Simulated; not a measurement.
# PbS (Galena, Fm-3m): modes against biaxial strain in the (111) plane

Aim: how do the optical modes of PbS (Galena, Fm-3m) shift and split under this strain?

Main program and level: unnamed code; DFT PBE, scalar-relativistic, plane waves, PAW; PAW set soft_1.

The database entry behind the starting cell differs from later determinations by our own check (about 0.1 % short), so it need not match the best structure at ambient conditions.

## (1) The structure

Symmetry: Fm-3m, No. 225, cubic system. The conventional cell has a = 5.931 Å, b = 5.931 Å, c = 5.931 Å, α = 90.00°, β = 90.00°, γ = 90.00°. Nearest to S lie 6 Pb at 2.97 Å. Pb has 6 S at 2.97 Å nearest. Farther neighbours and most contacts between anions are not listed.

## (2) Bringing the structure to rest

Harmonic phonons are second derivatives at a point where the forces vanish, and they are wanted at zero stress, so atoms and cell are relaxed first.

input.yaml

```yaml
crystal:
  lattice:
    - [0.0, 2.96575, 2.96575]
    - [2.96575, 0.0, 2.96575]
    - [2.96575, 2.96575, 0.0]
  atoms:
    - { symbol: S, position: [0.5, 0.5, 0.5] }
    - { symbol: Pb, position: [0.0, 0.0, 0.0] }
kpoints:
  mp_grid: { grid: [10, 10, 10] }
hamiltonian:
  xc: pbe
  pseudopotentials: { kind: paw, paw: { folder: soft_1 } }
scf:
  occupations: { method: gaussian, width: 0.02 }
output:
  forces: true
  stress: true
  eigenvalues: true
  write_density: true
  write_potential: true
  elf: true
  volumetric_format: npy
relax:
  adjacent_minimum: "off"
  f_tol: 0.005
  max_steps: 80
  cell: { stress_tol: 0.05 }
```

Run with:

```sh
$ dft run input.yaml --threads 4 --pin off --max-ram 10240MiB --backend cpu --events-out ev --progress --plain --runs-dir out
```

Numbers of over 12 decimals in the logs are rounded to 6 here.

The program printed:

```text
Engine: dft, aarch64-unknown-linux-gnu
Pseudopotentials: kind: paw
Pseudopotential: S, paw, valence charge 6, recommended cutoff 420 eV (normal), soft_1/S.paw
Pseudopotential: Pb, paw, valence charge 14, recommended cutoff 420 eV (normal), soft_1/Pb.paw
Functional definition: PBE
  parameter kappa = 0.804
  parameter beta = 0.066725
  exchange = pbe_x(kappa = kappa, mu = beta*pi^2/3)
  correlation = pbe_c(beta = beta)
Crystal: 2 atoms, lattice volume = 52.172 Å³
Basis set: ecut = 420 eV, 965 PW (Γ), exchange–correlation on 60×60×60 points (8 copies of the dense FFT grid, shifted against one another)
Bands: 14, of which v1, the nominal top of the filled ones, is band 10 counted from 1 (9 counted from 0)
Symmetry: 48 space group operations
Space group: Fm-3m (ITA 225), of the structure as read, at distance tolerance 3.7e-5 Å
k-points: 47 of 1000
Non-local potential: S, projectors of the file, l = 0: 2, l = 1: 2, l = 2: 1
Non-local potential: Pb, projectors of the file, l = 0: 2, l = 1: 2, l = 2: 2, l = 3: 1
PAW form: soft (Blöchl's): semilocal exchange-correlation on the pseudo side does not see the compensation charge
PAW one-centre angular grid: S, 110 points (default); XC on 64 Gauss nodes
PAW one-centre angular grid: Pb, 590 points (default); XC on 64 Gauss nodes
Initial density: superposition of atomic densities (chi_scale 0.1, normalization cell, long waves kept (reshape's long-wave potential 0.00 eV rms))
Initial wavefunctions: pseudopotential atomic-orbital guess
Functional: x = pbe(κ = 0.804, μ = 0.219515), c = pbe(β = 0.066725)
SCF iter   1: F=—  HF=-12812.264418 eV  |F-HF|=—  |Δ(HF+E_count)|=         —  Δρ=3.11e-2  dr2=1.11e0  ethr=3.10e-3  ⟨swp⟩=7.2  Hψ=4369  notcnv=0
preconditioner: auto → none  [insulator: Δε(μ)=0.743 eV  Ē_g=15.323 eV  σ=0.020 eV  W_gap=1.00  n_scr=14 (ndim 8)  ℏωp=23.0 eV  f_vac=0.000  D(μ)=0.00/eV (n_scr^D=0)  ε∞_Penn≈3.3]
SCF iter   2: F=—  HF=-12812.017608 eV  |F-HF|=—  |Δ(HF+E_count)|=   2.47e-1  Δρ=1.36e-2  dr2=1.88e-1  ethr=3.10e-3  ⟨swp⟩=2.3  Hψ=1264  notcnv=0
SCF iter   3: F=—  HF=-12811.976262 eV  |F-HF|=—  |Δ(HF+E_count)|=   4.13e-2  Δρ=1.99e-3  dr2=1.65e-3  ethr=9.42e-4  ⟨swp⟩=2.9  Hψ=1062  notcnv=0
SCF iter   4: F=—  HF=-12811.976514 eV  |F-HF|=—  |Δ(HF+E_count)|=   2.52e-4  Δρ=5.40e-4  dr2=9.05e-5  ethr=8.27e-6  ⟨swp⟩=2.0  Hψ=1686  notcnv=0
SCF iter   5: F=—  HF=-12811.976518 eV  |F-HF|=—  |Δ(HF+E_count)|=   3.19e-6  Δρ=1.17e-4  dr2=2.26e-6  ethr=4.53e-7  ⟨swp⟩=2.0  Hψ=1101  notcnv=0
SCF iter   6: F=-12811.976523 eV  HF=-12811.976523 eV  |F-HF|=4.81e-9  |Δ(HF+E_count)|=   5.38e-6  Δρ=6.23e-6  dr2=2.29e-8  ethr=5.00e-10  ⟨swp⟩=12.3  Hψ=5895  notcnv=0
SCF 1 converged in 6 iterations: F = -12811.976523 eV  dr2 = 2.29e-8
  Residual-converged pass: ⟨swp⟩=1.1  Hψ=850  notcnv=0  max |occ|·‖R‖ = 6.9e-9 eV (tolerance 1.0e-8 eV)  dr2=2.29e-8  dr2_onsite=4.54e-9  max |Δocc| = 1.8e-46
  greatest PAW one-centre occupation: 0.982 electrons in one spin orbital (limit 2), on the Pb atom at site 1 (counted from 0), in its partial waves of l = 2
relax step   1: F+E_penalty+E_count = -12811.97652308 eV  Δ(F+E_penalty+E_count) = +0.000e0 eV  max|allowed force component| = 4.898e-30 eV/Å  Δτ_max = 0.0000 Å  P = +2.241 GPa  Ω = 52.172 Å³  (6 SCF iters, dr2 threshold 1.00e-7 eV, accepted)
Crystal: 2 atoms, lattice volume = 55.446 Å³
Basis set: ecut = 420 eV, 1067 PW (Γ), exchange–correlation on 60×60×60 points (8 copies of the dense FFT grid, shifted against one another)
Initial density: handed on by an earlier stage of this run
Initial wavefunctions: those handed on with the density
iter 1 solved again at ethr=7.25e-6 eV; its pass at ethr=3.10e-3 eV (dr2=1.45e-3 eV) is discarded
SCF iter   1: F=—  HF=-12811.985568 eV  |F-HF|=—  |Δ(HF+E_count)|=         —  Δρ=1.22e-3  dr2=1.22e-3  ethr=7.25e-6  ⟨swp⟩=2.5  Hψ=5670  notcnv=0
preconditioner: auto → none  [insulator: Δε(μ)=0.573 eV  Ē_g=15.265 eV  σ=0.020 eV  W_gap=1.00  n_scr=14 (ndim 8)  ℏωp=22.3 eV  f_vac=0.007  D(μ)=0.00/eV (n_scr^D=0)  ε∞_Penn≈3.1]
SCF iter   2: F=—  HF=-12811.985704 eV  |F-HF|=—  |Δ(HF+E_count)|=   1.36e-4  Δρ=6.36e-4  dr2=2.72e-4  ethr=6.09e-6  ⟨swp⟩=2.6  Hψ=883  notcnv=0
SCF iter   3: F=—  HF=-12811.985827 eV  |F-HF|=—  |Δ(HF+E_count)|=   1.23e-4  Δρ=1.22e-4  dr2=7.59e-6  ethr=1.36e-6  ⟨swp⟩=2.1  Hψ=953  notcnv=0
SCF iter   4: F=—  HF=-12811.985822 eV  |F-HF|=—  |Δ(HF+E_count)|=   5.15e-6  Δρ=2.65e-5  dr2=4.49e-7  ethr=3.80e-8  ⟨swp⟩=2.0  Hψ=1102  notcnv=0
iter 5 did not close the SCF: its close was put off for the readings that it lacked (scf_convergence_deferred on its scf_iter line)
SCF iter   5: F=-12811.985822 eV  HF=-12811.985822 eV  |F-HF|=4.81e-9  |Δ(HF+E_count)|=   3.17e-7  Δρ=3.19e-6  dr2=4.34e-9  ethr=2.25e-9  ⟨swp⟩=2.0  Hψ=882  notcnv=0
SCF iter   6: F=-12811.985822 eV  HF=-12811.985822 eV  |F-HF|=2.22e-10  |Δ(HF+E_count)|=   6.46e-9  Δρ=5.56e-7  dr2=9.21e-11  ethr=2.17e-11  ⟨swp⟩=6.0  Hψ=3813  notcnv=0
SCF 2 converged in 6 iterations: F = -12811.985822 eV  dr2 = 9.21e-11
  greatest PAW one-centre occupation: 0.981 electrons in one spin orbital (limit 2), on the Pb atom at site 1 (counted from 0), in its partial waves of l = 2
relax step   2: F+E_penalty+E_count = -12811.98582225 eV  Δ(F+E_penalty+E_count) = -9.299e-3 eV  max|allowed force component| = 1.364e-30 eV/Å  Δτ_max = 0.0000 Å  P = -1.104 GPa  Ω = 55.446 Å³  energy of the carried Pulay correction = -4.816e-4 eV  (6 SCF iters, dr2 threshold 2.00e-7 eV, accepted)
Crystal: 2 atoms, lattice volume = 54.321 Å³
iter 1 solved again at ethr=1.02e-6 eV; its pass at ethr=3.10e-3 eV (dr2=2.05e-4 eV) is discarded
SCF iter   1: F=—  HF=-12811.990174 eV  |F-HF|=—  |Δ(HF+E_count)|=         —  Δρ=4.06e-4  dr2=1.31e-4  ethr=1.02e-6  ⟨swp⟩=3.0  Hψ=5295  notcnv=0
preconditioner: auto → none  [insulator: Δε(μ)=0.504 eV  Ē_g=15.336 eV  σ=0.020 eV  W_gap=1.00  n_scr=14 (ndim 8)  ℏωp=22.5 eV  f_vac=0.000  D(μ)=0.00/eV (n_scr^D=0)  ε∞_Penn≈3.2]
SCF iter   2: F=—  HF=-12811.990177 eV  |F-HF|=—  |Δ(HF+E_count)|=   3.07e-6  Δρ=2.10e-4  dr2=2.84e-5  ethr=6.57e-7  ⟨swp⟩=1.9  Hψ=824  notcnv=0
SCF iter   3: F=—  HF=-12811.990188 eV  |F-HF|=—  |Δ(HF+E_count)|=   1.07e-5  Δρ=3.26e-5  dr2=5.76e-7  ethr=1.42e-7  ⟨swp⟩=2.3  Hψ=919  notcnv=0
iter 4 did not close the SCF: its close was put off for the readings that it lacked (scf_convergence_deferred on its scf_iter line)
SCF iter   4: F=-12811.990188 eV  HF=-12811.990188 eV  |F-HF|=1.32e-8  |Δ(HF+E_count)|=   2.32e-7  Δρ=8.75e-6  dr2=4.18e-8  ethr=2.88e-9  ⟨swp⟩=2.0  Hψ=1109  notcnv=0
iter 5 did not close the SCF: its close was put off for the readings that it lacked (scf_convergence_deferred on its scf_iter line)
SCF iter   5: F=-12811.990188 eV  HF=-12811.990188 eV  |F-HF|=2.00e-10  |Δ(HF+E_count)|=   2.66e-8  Δρ=7.15e-7  dr2=1.62e-10  ethr=2.09e-10  ⟨swp⟩=2.2  Hψ=930  notcnv=0
SCF iter   6: F=-12811.990188 eV  HF=-12811.990188 eV  |F-HF|=1.27e-11  |Δ(HF+E_count)|=  3.26e-10  Δρ=1.43e-7  dr2=6.75e-12  ethr=1.00e-12  ⟨swp⟩=5.2  Hψ=3339  notcnv=0
SCF 3 converged in 6 iterations: F = -12811.990188 eV  dr2 = 6.75e-12
relax step   3: F+E_penalty+E_count = -12811.99018817 eV  Δ(F+E_penalty+E_count) = -4.366e-3 eV  max|allowed force component| = 3.796e-30 eV/Å  Δτ_max = 0.0000 Å  P = -0.075 GPa  Ω = 54.321 Å³  energy of the carried Pulay correction = -3.195e-4 eV  (6 SCF iters, dr2 threshold 2.00e-7 eV, accepted)
[...]
relax step   4: F+E_penalty+E_count = -12811.99021691 eV  Δ(F+E_penalty+E_count) = -2.874e-5 eV  max|allowed force component| = 3.451e-30 eV/Å  Δτ_max = 0.0000 Å  P = -0.003 GPa  Ω = 54.247 Å³  energy of the carried Pulay correction = -3.087e-4 eV  (6 SCF iters, accepted)
Initial wavefunctions: pseudopotential atomic-orbital guess (no wavefunctions were taken with the density)
iter 1 solved again at ethr=3.80e-7 eV; its pass at ethr=3.10e-3 eV (dr2=7.60e-5 eV) is discarded
SCF iter   1: F=—  HF=-12811.990519 eV  |F-HF|=—  |Δ(HF+E_count)|=         —  Δρ=6.10e-5  dr2=3.16e-7  ethr=3.80e-7  ⟨swp⟩=4.1  Hψ=6520  notcnv=0
SCF iter   2: F=—  HF=-12811.990520 eV  |F-HF|=—  |Δ(HF+E_count)|=   1.26e-6  Δρ=2.89e-5  dr2=5.72e-8  ethr=1.58e-9  ⟨swp⟩=2.0  Hψ=1106  notcnv=0
SCF iter   3: F=—  HF=-12811.990522 eV  |F-HF|=—  |Δ(HF+E_count)|=   1.59e-6  Δρ=5.69e-6  dr2=2.12e-9  ethr=2.86e-10  ⟨swp⟩=2.7  Hψ=1101  notcnv=0
SCF iter   4: F=—  HF=-12811.990522 eV  |F-HF|=—  |Δ(HF+E_count)|=   6.35e-8  Δρ=4.33e-7  dr2=3.69e-11  ethr=1.06e-11  ⟨swp⟩=2.0  Hψ=1122  notcnv=0
iter 5 did not close the SCF: its close was put off for the readings that it lacked (scf_convergence_deferred on its scf_iter line)
SCF iter   5: F=-12811.990522 eV  HF=-12811.990522 eV  |F-HF|=3.64e-12  |Δ(HF+E_count)|=  1.44e-10  Δρ=1.87e-8  dr2=1.02e-13  ethr=1.00e-12  ⟨swp⟩=1.0  Hψ=659  notcnv=0
SCF iter   6: F=-12811.990522 eV  HF=-12811.990522 eV  |F-HF|=5.46e-12  |Δ(HF+E_count)|=  1.82e-12  Δρ=4.10e-9  dr2=9.01e-15  ethr=1.00e-12  ⟨swp⟩=4.4  Hψ=2671  notcnv=0
SCF 5 converged in 6 iterations: F = -12811.990522 eV  dr2 = 9.01e-15
relax step   5: F+E_penalty+E_count = -12811.99052206 eV  Δ(F+E_penalty+E_count) = -3.052e-4 eV  max|allowed force component| = 4.289e-30 eV/Å  Δτ_max = 0.0000 Å  P = -0.002 GPa  Ω = 54.247 Å³  stress off target by 2.19e-3 GPa  SCF on the basis re-selected at this cell (its energy is not comparable with the rows above)  (6 SCF iters)
basis re-selected at this cell: Δ(F+E_penalty+E_count) = -3.052e-4 eV, ΔP = +0.000 GPa vs the last step (what re-selecting the basis moved, of the pressure what is left beyond the Pulay correction that the steps carried, after the strain that the cell walked since its last selection, with what the two solves' SCF thresholds leave and, on support functions, any second-order correction that the steps lacked; it is no m [...]
SCF converged after 6 iterations
Free energy (F): -12811.990522 eV
Harris-Foulkes:  -12811.990522 eV  (|F-HF|=5.46e-12)
Internal energy: -12811.990522 eV  (E = F + TS)
E sigma→0 (E₀):  -12811.990522 eV
Fermi energy:    8.170031 eV
--- Per-component energies (eV) ---
  E_band       = -62.522883
  E_kinetic    = 396.011031
  E_local      = -1216.731268  (includes V_loc(G=0)·N_el)
  E_nonlocal   = 339.388764
  E_hartree    = 457.077439
  E_xc         = -295.269985
  E_vxc        = -221.063053  (∫ρ·V_xc dr)
  E_paw        = -10998.662373  (= ΣΔE_a)
  E_vpaw       = -274.283228  (= ΣTr[D̂ρ^β])
  E_aug_tail   = -0.000007  (compensation charges beyond the density's cutoff)
  E_ewald      = -1493.804123
  E_smearing   = -0.000000  (= −TS)
  E_closure    = -0.000000  (closes the sum)
  Σ components = -12811.990522   (vs F -12811.990522, Δ=0.00e0)
--- Forces (eV/Å), atoms counted from 1 ---
  atom   1  S      0.00000000    -0.00000000     0.00000000
  atom   2  Pb    -0.00000000     0.00000000     0.00000000
  max |Σ_I F_I| component: 7.20e-30 eV/Å
--- Stress (GPa, compression-positive) ---
       -0.002191      -0.000000      -0.000000
       -0.000000      -0.002191       0.000000
       -0.000000       0.000000      -0.002191
  P = ⅓ Tr σ = -0.0022 GPa (-0.022 kbar)
--- Band table (eV; the first three rows and the last of 47) ---
  k-point 0: bands = [... 6 lower, 1.8528, 5.9772, 5.9772, 5.9772, 13.0598, 13.0598, 13.0598, 14.7606]
  k-point 1: bands = [... 6 lower, 1.5928, 6.0020, 6.0020, 6.1693, 12.2333, 12.5591, 12.5591, 14.7180]
  k-point 2: bands = [... 6 lower, 0.9629, 6.0744, 6.0744, 6.6073, 10.9282, 11.6417, 11.6417, 14.7209]
  k-point 46: bands = [... 6 lower, 0.2028, 3.5855, 4.0910, 6.7034, 10.5540, 12.3951, 12.8376, 15.2294]
--- Relaxed structure (4 steps of the walk, 4 accepted, 1 SCFs on fresh bases) ---
  F+E_penalty+E_count = -12811.99052206 eV   max|allowed force component| = 4.289e-30 eV/Å   (the final SCF, on the basis selected at the relaxed cell)
  cell:  # Å, volume = 54.2471 Å³
    - [0, 3.004568, 3.004568]
    - [3.004568, 0, 3.004568]
    - [3.004568, 3.004568, 0]
  atoms:
    - { symbol: S, position: [0.5, 0.5, 0.5] }
    - { symbol: Pb, position: [0, 0, 0] }
```

Wall time 4.9 s (4 threads of Arm Neoverse V1, shared host); peak memory 0.35 GiB; 13 s of CPU time.

Relaxation path:

```tsv
step	energy less that of the first step (eV)	largest force component (eV/Å)	pressure (GPa)	volume (Å³)
1	0.0000	0.0000	2.24	52.17
2	-0.0093	0.0000	-1.10	55.45
3	-0.0137	0.0000	-0.07	54.32
4	-0.0137	0.0000	0.00	54.25
5*	-0.0140	0.0000	0.00	54.25
```

Relaxation steps marked * repeat the geometry before them on a plane-wave basis chosen anew for their cell, so energy and pressure can jump there.

Forces are held to the 48 operations that the run works with; a distortion that breaks them can't arise in this run.

```tsv
conventional cell, symmetrised	before	after	change
a (Å)	5.931	6.009	+1.3 %
b (Å)	5.931	6.009	+1.3 %
c (Å)	5.931	6.009	+1.3 %
volume (Å³/atom)	26.09	27.12	+4.0 %
```

The relaxed structure:

```
S Pb
1.0
     0.00000    3.00457    3.00457
     3.00457    0.00000    3.00457
     3.00457    3.00457    0.00000
S Pb
1 1
Direct
  0.50000 0.50000 0.50000
  0.00000 0.00000 0.00000
```

Numbers from this step:

* pressure: -0.002191 GPa
* gap on the k-mesh: 0.5006 eV
* volume per atom: 27.12 Å³

Electrostatic potential energy in the ac plane of the conventional cell at fractional y = 0.000, with atoms of S and Pb within 0.2 Å of it. With pseudopotentials it is smooth inside the atoms' cores, unlike the true potential.

Values in eV, 9 rows by 16 columns, each cell a mean:
```
-32 -32 -14   5   9   6 -12 -28 -29 -22   0   9   8  -3 -27 -32
 -6  -1   6   9  11  11   9   5   4   7  10  11  10   8   3  -5
  7   9  10  11  11   9   6   3   2   5   8  10  11  11  10   8
-24 -14   4  10   8   0 -20 -30 -31 -27  -8   6  10   8  -5 -22
-26 -31  -5   8   7  -8 -32 -30 -28 -33 -21   3   9   4 -22 -30
-15  -5   7  10   9   3 -12 -24 -26 -19  -2   7  10   9   1 -12
  8   9  10  11  11  10   8   7   6   8   9  11  11  11   9   8
-17  -9   2   8  11  10   6  -2  -4   3   9  11  10   6  -4 -14
-30 -33 -19   3   9   5 -18 -31 -28 -28  -3   8   7  -6 -31 -31
```
Columns run along a (6.0 Å; values clipped at the 3rd and 97th percentile), rows up along c (6.0 Å), edges of the conventional cell, whose origin can differ from the input's. Atoms in or near the plane, at fractional coordinates: S at (0.50, 0.00), S at (0.00, 0.50), Pb at (0.00, 0.00), Pb at (0.50, 0.50).

Valence density in the ac plane of the conventional cell at fractional y = 0.000, with atoms of S and Pb within 0.2 Å of it. It is the smooth field of the valence electrons, not physical close to the nuclei.

Ten steps, logarithmic in the rise over the least value, from '_' (0.0 e/Å³) to '@' (7.5 e/Å³), each cell a mean:
```
@@%%**--::--++++==++++==::::++##@@
%%##==::..::==++++++==--::..--**##
++==::..__..::======--::..__::--++
::::..______..::::::::..______..::
::::..______..::::::..______..::::
==--::..__..::==++==--::__..::--==
++++==::..::==##%%##**--..::--==++
==++++--::--**%%@@@@##==::::==++++
--++++--::--**@@@@@@%%++::::==++==
++++==--::--++%%@@%%##==::::==++++
++==--::..::--++****==::....::==++
----::______::------::..____..::--
::::..______..::::::..________..::
----..______::------::..____..::--
**++--....::--==++++==::....::==**
%%%%++--::--==++++++++--::::==##%%
@@%%**--::--++++--==++==::::++%%@@
```
Columns run along a (6.0 Å), rows up along c (6.0 Å), edges of the conventional cell, whose origin can differ from the input's. Atoms in or near the plane, at fractional coordinates: S at (0.50, 0.00), S at (0.00, 0.50), Pb at (0.00, 0.00), Pb at (0.50, 0.50).

ELF in the ac plane of the conventional cell at fractional y = 0.000, with atoms of S and Pb within 0.2 Å of it. It is the smooth field of the valence electrons, not physical close to the nuclei.

Ten even steps from '0' (0.02) to '9' (0.84), each cell a mean:
```
02433796149952430
34422699899842353
44311479998621234
22100134554200122
54310012222100245
99741134443212689
89962244345324899
26973342014425994
05973341003425981
58972343124424996
99852244444313799
77520123332101467
32200022332100123
33210257776410123
44422589999731344
13432798569942442
01433795028952430
```
Columns run along a (6.0 Å), rows up along c (6.0 Å), edges of the conventional cell, whose origin can differ from the input's. Atoms in or near the plane, at fractional coordinates: S at (0.50, 0.00), S at (0.00, 0.50), Pb at (0.00, 0.00), Pb at (0.50, 0.50).

In this step the volume went from 26.09 to 27.12 Å³/atom.

## (3) Tight relaxation

A first tight relaxation and response on 12×12×12 k points, not shown, drew a warning on the mesh, so the tight relaxation is repeated on 16×16×16 points.

input.yaml

```yaml
crystal:
  lattice:
    - [0.0, 3.0045684582, 3.0045684582]
    - [3.0045684582, 0.0, 3.0045684582]
    - [3.0045684582, 3.0045684582, 0.0]
  atoms:
    - { symbol: S, position: [0.5, 0.5, 0.5] }
    - { symbol: Pb, position: [0.0, 0.0, 0.0] }
kpoints:
  mp_grid: { grid: [16, 16, 16] }
hamiltonian:
  xc: pbe
  pseudopotentials: { kind: paw, paw: { folder: soft_1 } }
scf:
  occupations: { method: fixed }
output:
  forces: true
  stress: true
  eigenvalues: true
relax:
  adjacent_minimum: "off"
  f_tol: 0.001
  max_steps: 60
  cell: { stress_tol: 0.01 }
```

The program printed:

```text
[...]
Crystal: 2 atoms, lattice volume = 54.247 Å³
Basis set: ecut = 420 eV, 1067 PW (Γ), exchange–correlation on 60×60×60 points (8 copies of the dense FFT grid, shifted against one another)
Bands: 14, of which v1, the nominal top of the filled ones, is band 10 counted from 1 (9 counted from 0)
Symmetry: 48 space group operations
[...]
k-points: 145 of 4096
[...]
k-point 144: bands = [... 6 lower, 0.1502, 3.8292, 3.8292, 7.0137, 10.1719, 12.6091, 12.6091, 16.0502]
--- Relaxed structure (1 steps of the walk, 1 accepted, 1 SCFs on fresh bases) ---
[...]
cell:  # Å, volume = 54.2471 Å³
    - [0.0, 3.0045684582, 3.0045684582]
    - [3.0045684582, 0.0, 3.0045684582]
    - [3.0045684582, 3.0045684582, 0.0]
  atoms:
    - { symbol: S, position: [0.5, 0.5, 0.5] }
    - { symbol: Pb, position: [0.0, 0.0, 0.0] }
[key lines of the parts left out:]
SCF converged after 6 iterations
Free energy (F): -12811.990435 eV
Fermi energy:    7.919859 eV
P = ⅓ Tr σ = -0.0008 GPa (-0.008 kbar)
```

Elapsed: 5 s, on 4 threads; peak memory 0.42 GiB; 16 s of CPU time.

Little changed from the start: no atom moved by 0.005 Å and no cell edge by 0.1 %.

This step gave:

```yaml
pressure: -8.43e-4 GPa
gap_on_the_k_mesh: 0.5005 eV
```

The forces vanish by symmetry and the pressure is -0.001 GPa, within the tolerances set. The cell now holds 27.12 Å³/atom.

(Continued in part 2 of 3.)

[Logs are printed without paths, hosts, clocks, repeated set-up lines and the standing remarks that a program may print on its own settings, such as how far it seeks lower states.]

[Hosts, paths, dates, database ids (printed as entryN), source tags and the programs' standing remarks are cut or masked in the printed files.]
